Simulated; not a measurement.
**Lattice dynamics of TmCd (Pm-3m)**

Wanted: vibrations and spectra of TmCd (Pm-3m); the cell is already relaxed. After the zone centre comes a 2×2×2 q mesh on a 12×12×12 k mesh.

Main program and level: unnamed code; DFT PBEsol, scalar-relativistic, plane waves, PAW.

In doubt: a part-filled 4f shell, where there is one, can sit in one of many states, so energies may not be the lowest and differences between runs may mislead; derivatives with an open 4f shell can jump between states, which bears on forces and vibrations.

### Step 1. Set-up

Symmetry: Pm-3m, No. 221, cubic system. The conventional cell has a = 3.700 Å, b = 3.700 Å, c = 3.700 Å, α = 90.00°, β = 90.00°, γ = 90.00°. Tm has 8 Cd at 3.20 Å nearest. Cd has 8 Tm at 3.20 Å nearest. Farther neighbours are not listed.

### Step 2. Modes at Γ

The cell comes from relaxations at this level that are not shown. The zone centre comes first: it holds the modes that light can see, as far as symmetry allows. No field response is asked, since the mesh shows no gap.

File input.yaml:

```yaml
crystal:
  lattice:
    - [3.7002133417, 3.7002133417, 0.0]
    - [3.7002133417, 0.0, 3.7002133417]
    - [3.7002133417, 0.0, -3.7002133417]
  atoms:
    - { symbol: Tm, position: [0.5, 0.25, 0.75], spin: 1.44 }
    - { symbol: Tm, position: [0.5, 0.75, 0.25], spin: -1.44 }
    - { symbol: Cd, position: [0.0, 0.0, 0.0] }
    - { symbol: Cd, position: [0.0, 0.5, 0.5] }
kpoints:
  mp_grid: { grid: [12, 12, 12] }
hamiltonian:
  xc: pbesol
scf:
  occupations: { method: gaussian, width: 0.15 }
output:
  eigenvalues: true
  populations: true
magnetization:
  spin_polarized: true
phonons:
  method: dfpt
```

Started as:

```console
dft run input.yaml --threads 8 --pin off --max-ram 14336MiB --backend cpu --events-out ev --progress --plain --runs-dir out
```

Numbers of over 12 decimals in the logs are rounded to 6 here.

Log:

```text
Warning: where an SCF of this run starts from atoms to list the orders of its open shells, Tm (site 0, from 0) starts with 1.50 μB on its 4f shell, in the place of the 1.44 μB that the deck gives it: an open f shell starts with all that it can hold by Hund's first rule. To start from spheres of the given moment, type scf.initial_density.shell_occupations: []
Warning: where an SCF of this run starts from atoms to list the orders of its open shells, Tm (site 1, from 0) starts with -1.50 μB on its 4f shell, in the place of the -1.44 μB that the deck gives it: an open f shell starts with all that it can hold by Hund's first rule. To start from spheres of the given moment, type scf.initial_density.shell_occupations: []
Tm: projections on atomic orbitals take those of the free atom [Kr 4d10] 4f13 5s2 5p6 5d0 6s2, of charge +0.00 (hamiltonian.pseudopotentials.projection_atoms); the dataset's partial waves leave at most 2.0e-4 of an orbital's norm unspanned inside its sphere
zone centre: on kpoints.mp_grid the ground state, and the responses unless they are solved on pairs of k-points, stand on 163 of the mesh's 1728 k-points, reduced under 8 symmetry operations, with k and −k counted as one. Each operation leaves every solved displacement unchanged or reverses it
Engine: dft, x86_64-unknown-linux-gnu
Pseudopotentials: kind: paw
Pseudopotential: Tm, paw, valence charge 23, recommended cutoff 420 eV (normal), Tm.paw
Pseudopotential: Cd, paw, valence charge 20, recommended cutoff 420 eV (normal), Cd.paw
Functional definition: PBEsol
  exchange = pbesol_x
  correlation = pbesol_c
Crystal: 4 atoms, lattice volume = 101.324 Å³
Basis set: ecut = 420 eV, 1989 PW (Γ), exchange–correlation on 72×72×72 points (8 copies of the dense FFT grid, shifted against one another)
Bands: 54, of which v1, the nominal top of the filled ones, is band 43 counted from 1 (42 counted from 0)
Symmetry: 48 space group operations
Space group: Fm-3m (ITA 225), of the structure as read, at distance tolerance 4.7e-5 Å
Magnetic group: BNS 225.121 (UNI 1623), of the structure as read, at distance tolerance 4.7e-5 Å
k-points: 72 of 1728
Non-local potential: Tm, projectors of the file, l = 0: 3, l = 1: 2, l = 2: 2, l = 3: 3
Non-local potential: Cd, projectors of the file, l = 0: 3, l = 1: 2, l = 2: 2, l = 3: 1
PAW form: soft (Blöchl's): semilocal exchange-correlation on the pseudo side does not see the compensation charge
PAW frozen core: Tm, regenerated for the run's functional, and the local potential with it (the file was generated under x = pbe(κ = 0.804, μ = 0.219515), c = pbe(β = 0.066725))
PAW frozen core: Cd, regenerated for the run's functional, and the local potential with it (the file was generated under x = pbe(κ = 0.804, μ = 0.219515), c = pbe(β = 0.066725))
PAW one-centre angular grid: Tm, 590 points (default); XC on 64 Gauss nodes
PAW one-centre angular grid: Cd, 590 points (default); XC on 64 Gauss nodes
Initial density: superposition of atomic densities (chi_scale 0.1, normalization cell)
Starting moments: Σ|m| = 2.88 μB on 2 of 4 sites
Starting magnetic order: antiferromagnet; a translation exchanges its spin sublattices: spin-degenerate at every k-point
Initial wavefunctions: pseudopotential atomic-orbital guess
Functional: x = pbesol(κ = 0.804, μ = 0.123457), c = pbesol(β = 0.046)
SCF 1 converged in 12 iterations: F = -41960.685508 eV  dr2 = 2.20e-8
  greatest PAW one-centre occupation: 1.000 electrons in one spin orbital (limit 2), on the Cd atom at site 3 (counted from 0), in its partial waves of l = 0
Symmetry: 24 space group operations
k-points: 98 of 1728
Initial density: read from a saved state, or passed on in memory by an earlier SCF of this step, an earlier step, the calling program or the single point that the run made first
Starting moments: Σ|m| = 2.88 μB on 2 of 4 sites; this step starts from the density that it was given
Initial wavefunctions: those read from a saved state, or passed on in memory by an earlier step or the calling program
SCF 2 converged in 6 iterations: F = -41960.689050 eV  dr2 = 3.94e-11
SCF 3 converged in 2 iterations: F = -41960.689050 eV  dr2 = 1.42e-9
zone centre: on kpoints.mp_grid the ground state, and the responses unless they are solved on pairs of k-points, stand on 280 of the mesh's 1728 k-points, reduced under 4 symmetry operations, with k and −k counted as one. Each operation leaves every solved displacement unchanged or reverses it
k-points: 280 of 1728 (irreducible under 4 space group operations, time reversal used)
Stability of the state it starts from, as read at its close in the collinear treatment: not read negative (lowest Ritz value 0.16 of the free energy's curvature over one without interaction, by its minimisation under the symmetry group of the SCF that read it); nothing settles its magnetic order
iter 1 solved again at ethr=3.24e-9 eV; its pass at ethr=3.10e-3 eV (dr2=2.78e-6 eV) is discarded
SCF iter   1: F=—  HF=-41960.689050 eV  |F-HF|=—  |Δ(HF+E_count)|=         —  Δρ=2.17e-7 (↑2.17e-7 ↓2.10e-7)  dr2=1.05e-10  dr2_m=5.15e-12  M=0.000 μB ∫|m|=2.640 μB  β_m=0.65  ethr=3.24e-9  ⟨swp⟩=5.5  Hψ=249046  notcnv=0
preconditioner: auto → Kerker (q_TF=auto, 2.655 Å⁻¹)  [metal: Δε(μ)=0.001 eV  Ē_g=10.422 eV  σ=0.150 eV  W_gap=0.00  n_scr=26 (ndim 8)  ℏωp=30.0 eV  f_vac=0.000  D(μ)=19.75/eV (n_scr^D=338)]
spin=Collinear: Kerker preconditioning applied to the charge; magnetization (m = ρ↑ − ρ↓) channel mixes plain (no charge-response kernel on spin).
SCF iter   2: F=—  HF=-41960.689050 eV  |F-HF|=—  |Δ(HF+E_count)|=   5.18e-8  Δρ=3.22e-7 (↑3.22e-7 ↓3.18e-7)  dr2=1.75e-10  dr2_m=1.68e-11  M=0.000 μB ∫|m|=2.640 μB  β_m=0.30  ethr=1.00e-12  ⟨swp⟩=4.0  Hψ=96598  notcnv=0
SCF iter   3: F=—  HF=-41960.689050 eV  |F-HF|=—  |Δ(HF+E_count)|=  5.82e-11  Δρ=1.27e-7 (↑1.27e-7 ↓1.27e-7)  dr2=2.13e-11  dr2_m=5.22e-12  M=0.000 μB ∫|m|=2.640 μB  β_m=0.53  ethr=1.00e-12  ⟨swp⟩=2.0  Hψ=38935  notcnv=0
SCF iter   4: F=—  HF=-41960.689050 eV  |F-HF|=—  |Δ(HF+E_count)|=  7.28e-12  Δρ=9.58e-8 (↑9.58e-8 ↓9.57e-8)  dr2=1.29e-11  dr2_m=3.69e-12  M=0.000 μB ∫|m|=2.640 μB  β_m=0.77  ethr=1.00e-12  ⟨swp⟩=1.1  Hψ=30322  notcnv=0
SCF iter   5: F=—  HF=-41960.689050 eV  |F-HF|=—  |Δ(HF+E_count)|=  2.18e-11  Δρ=7.23e-8 (↑7.23e-8 ↓5.76e-8)  dr2=1.66e-11  dr2_m=7.05e-13  M=-0.000 μB ∫|m|=2.640 μB  β_m=0.83  ethr=1.00e-12  ⟨swp⟩=1.2  Hψ=30345  notcnv=0
SCF iter   6: F=—  HF=-41960.689050 eV  |F-HF|=—  |Δ(HF+E_count)|=  1.46e-11  Δρ=5.80e-8 (↑5.80e-8 ↓4.61e-8)  dr2=6.52e-12  dr2_m=5.74e-14  M=0.000 μB ∫|m|=2.640 μB  β_m=0.59  ethr=1.00e-12  ⟨swp⟩=1.1  Hψ=30342  notcnv=0
SCF iter   7: F=—  HF=-41960.689050 eV  |F-HF|=—  |Δ(HF+E_count)|=  7.28e-12  Δρ=3.84e-8 (↑3.31e-8 ↓3.84e-8)  dr2=2.49e-12  dr2_m=1.09e-13  M=-0.000 μB ∫|m|=2.640 μB  β_m=0.57  ethr=1.00e-12  ⟨swp⟩=1.2  Hψ=30369  notcnv=0
SCF iter   8: F=—  HF=-41960.689050 eV  |F-HF|=—  |Δ(HF+E_count)|=  7.28e-12  Δρ=3.70e-8 (↑3.70e-8 ↓3.04e-8)  dr2=1.88e-12  dr2_m=1.80e-13  M=0.000 μB ∫|m|=2.640 μB  β_m=0.60  ethr=1.00e-12  ⟨swp⟩=1.3  Hψ=30452  notcnv=0
SCF iter   9: F=—  HF=-41960.689050 eV  |F-HF|=—  |Δ(HF+E_count)|=    0.00e0  Δρ=2.37e-8 (↑1.90e-8 ↓2.37e-8)  dr2=7.24e-13  dr2_m=9.41e-14  M=-0.000 μB ∫|m|=2.640 μB  β_m=0.59  ethr=1.00e-12  ⟨swp⟩=1.3  Hψ=30448  notcnv=0
SCF iter  10: F=—  HF=-41960.689050 eV  |F-HF|=—  |Δ(HF+E_count)|=  7.28e-12  Δρ=4.97e-9 (↑4.97e-9 ↓3.99e-9)  dr2=7.03e-14  dr2_m=1.41e-15  M=0.000 μB ∫|m|=2.640 μB  β_m=0.80  ethr=1.00e-12  ⟨swp⟩=1.4  Hψ=30538  notcnv=0
SCF iter  11: F=—  HF=-41960.689050 eV  |F-HF|=—  |Δ(HF+E_count)|=  7.28e-12  Δρ=1.09e-7 (↑1.09e-7 ↓5.30e-8)  dr2=1.26e-11  dr2_m=3.32e-12  M=0.000 μB ∫|m|=2.640 μB  β_m=0.90  ethr=1.00e-12  ⟨swp⟩=1.3  Hψ=30505  notcnv=0
SCF iter  12: F=-41960.689050 eV  HF=-41960.689050 eV  |F-HF|=0.00e0  |Δ(HF+E_count)|=    0.00e0  Δρ=6.81e-8 (↑6.81e-8 ↓2.10e-8)  dr2=3.91e-12  dr2_m=1.14e-12  M=0.000 μB ∫|m|=2.640 μB  ethr=1.00e-12  ⟨swp⟩=4.4  Hψ=136428  notcnv=0
SCF 4 converged in 12 iterations: F = -41960.689050 eV  dr2 = 3.91e-12
DFPT response loops at Γ: preconditioner auto → Kerker (q_TF=auto, 2.655 Å⁻¹) (partly filled bands, converged f_vac=0.000); β = 1.00, the filter's whole step (`scf.mixing.beta` (0.30) is not read by the response loops under this deck's `scf.mixing.preconditioner`; to damp them name `kerker` or `kerker_dos`, under which they read `scf.mixing.beta`, and type it under 1.00, their step now; both keys bind the ground state too); Broyden in place of MSR1
SCF converged after 12 iterations
Magnetization: 0.0000 μB (43.0000 up, 43.0000 down)
Absolute magnetization: 2.6373 μB (∫|ρ↑−ρ↓|, with the PAW one-centre terms)
Spin contamination: 0.7573 ħ² per cell (⟨S²⟩ above its minimum at these occupations)
Per-site moments (μB) at R_I (Å): [(1.306016, 1.321847), (-1.306015, 1.321847), (-8.730795508377131e-10, 1.321847), (-8.730789682675944e-10, 1.321847)]
Free energy (F): -41960.689050 eV
Harris-Foulkes:  -41960.689050 eV  (|F-HF|=0.00e0)
Internal energy: -41960.466823 eV  (E = F + TS)
E sigma→0 (E₀):  -41960.577936 eV
Entropy (-TS):   -0.222227 eV (-55.557 meV/atom)
Fermi energy:    13.473082 eV
--- Per-component energies (eV) ---
  E_band       = -711.711581
  E_kinetic    = 1718.025722
  E_local      = -17738.056289  (includes V_loc(G=0)·N_el)
  E_nonlocal   = 3061.992075
  E_hartree    = 7730.775409
  E_xc         = -683.407369
  E_vxc        = -835.527772  (∫ρ·V_xc dr)
  E_paw        = -22923.851372  (= ΣΔE_a)
  E_vpaw       = -2379.695997  (= ΣTr[D̂ρ^β])
  E_aug_tail   = 0.000087  (compensation charges beyond the density's cutoff)
  E_ewald      = -13128.724747
  E_core_change = 2.779662  (= ΣΔE_core)
  E_smearing   = -0.222227  (= −TS)
  E_closure    = 0.000000  (closes the sum)
  Σ components = -41960.689050   (vs F -41960.689050, Δ=0.00e0)
--- Band table (eV; the first three rows and the last of 560) ---
  k-point 0 ↑: bands = [... 39 lower, 13.1036, 13.1036, 13.4420, 13.4420, 13.4420, 14.1223, 14.4877, 14.4877, ... 7 higher]
  k-point 1 ↑: bands = [... 39 lower, 13.1045, 13.1045, 13.4418, 13.4444, 13.4444, 14.4294, 14.4647, 14.4647, ... 7 higher]
  k-point 2 ↑: bands = [... 39 lower, 13.1073, 13.1073, 13.4412, 13.4521, 13.4521, 14.4047, 14.4047, 15.1190, ... 7 higher]
  k-point 279 ↓: bands = [... 39 lower, 13.1373, 13.1743, 13.1966, 13.4408, 13.6093, 13.6127, 14.0790, 14.7176, ... 7 higher]
--- Phonons (Γ-DFPT): 3 representative perturbations + reference, on 280 of 1728 k-points (Σ response iterations 9) ---
  k mesh reduced under 4 symmetry operations, with k and −k counted as one. Each operation leaves every solved displacement unchanged or reverses it
  ASR residual: 1.232e-4 → 0.000e0 eV/Å²; symmetrization residual: 2.002e-5 eV/Å²
  ASR residual per site (eV/Å²): 5.08e-5 1.23e-4 5.74e-6 5.74e-6
  Γ frequencies (cm⁻¹): 0.00 0.00 0.00 77.64 77.64 77.64 93.71 93.71 93.71 111.16 111.16 111.16
  non-analytic LO–TO correction: not included (Born effective charges unavailable; polar crystals: no LO–TO splitting at Γ)
--- Löwdin populations: 4 sites ---
  site symbol       q [e]    m [muB]
     0     Tm     23.8763     1.2936
     1     Tm     23.8763    -1.2936
     2     Cd     18.8269     0.0000
     3     Cd     18.8269     0.0000
  spilling = 0.006903 (of n_electrons = 86.000000)
```

It took 2.8 min on 8 threads of Intel Xeon Platinum 8488C (Sapphire Rapids), shared host; peak memory 6.6 GiB; 19 min of CPU time.

Numbers from this step:

| Property | Result |
| --- | --- |
| absolute magnetization | 2.637 μB |
| site moments | 1.306, -1.306, -8.73e-10, -8.73e-10 μB |
| volume per atom | 25.33 Å³ |
| gap on the k-mesh | 0 eV |
| sum-rule residual before enforcement | 1.23e-4 eV/Å² |
| highest optical mode at the zone centre (no LO-TO term) | 111.2 cm⁻¹ |
| lowest optical zone-centre mode | 77.64 cm⁻¹ |

Patterns of degenerate modes are one choice out of their space. Modes at Γ, with each element's share of the kinetic energy:

```
mode  frequency (cm⁻¹)  Tm %  Cd %
   1               0.0    60    40
   2               0.0    60    40
   3               0.0    60    40
   4              77.6     0   100
   5              77.6     0   100
   6              77.6     0   100
   7              93.7   100     0
   8              93.7   100     0
   9              93.7   100     0
  10             111.2    40    60
  11             111.2    40    60
  12             111.2    40    60
```

Displacements in mode 6 (77.6 cm⁻¹), the largest set to 1:
```
Tm1  0.00  0.00  0.00
Tm2  0.00  0.00  0.00
Cd3 -0.01  0.22  1.00
Cd4  0.01 -0.22 -1.00
```

Displacements in mode 10 (111.2 cm⁻¹), the largest set to 1:
```
Tm1  0.11 -0.26 -0.67
Tm2  0.11 -0.26 -0.67
Cd3 -0.16  0.39  1.00
Cd4 -0.16  0.39  1.00
```

Before it was imposed, the acoustic sum rule was missed by 1.2e-4 eV/Å². Small misses are needed for a sound result but don't prove that mesh and cutoff are converged. The lowest optical mode is real, 77.6 cm⁻¹.

(Continued in part 2 of 2.)

[Logs are printed without paths, hosts, clocks, repeated set-up lines and the standing remarks that a program may print on its own settings, such as how far it seeks lower states.]

[Hosts, paths, dates, database ids (printed as entryN), source tags and the programs' standing remarks are cut or masked in the printed files.]
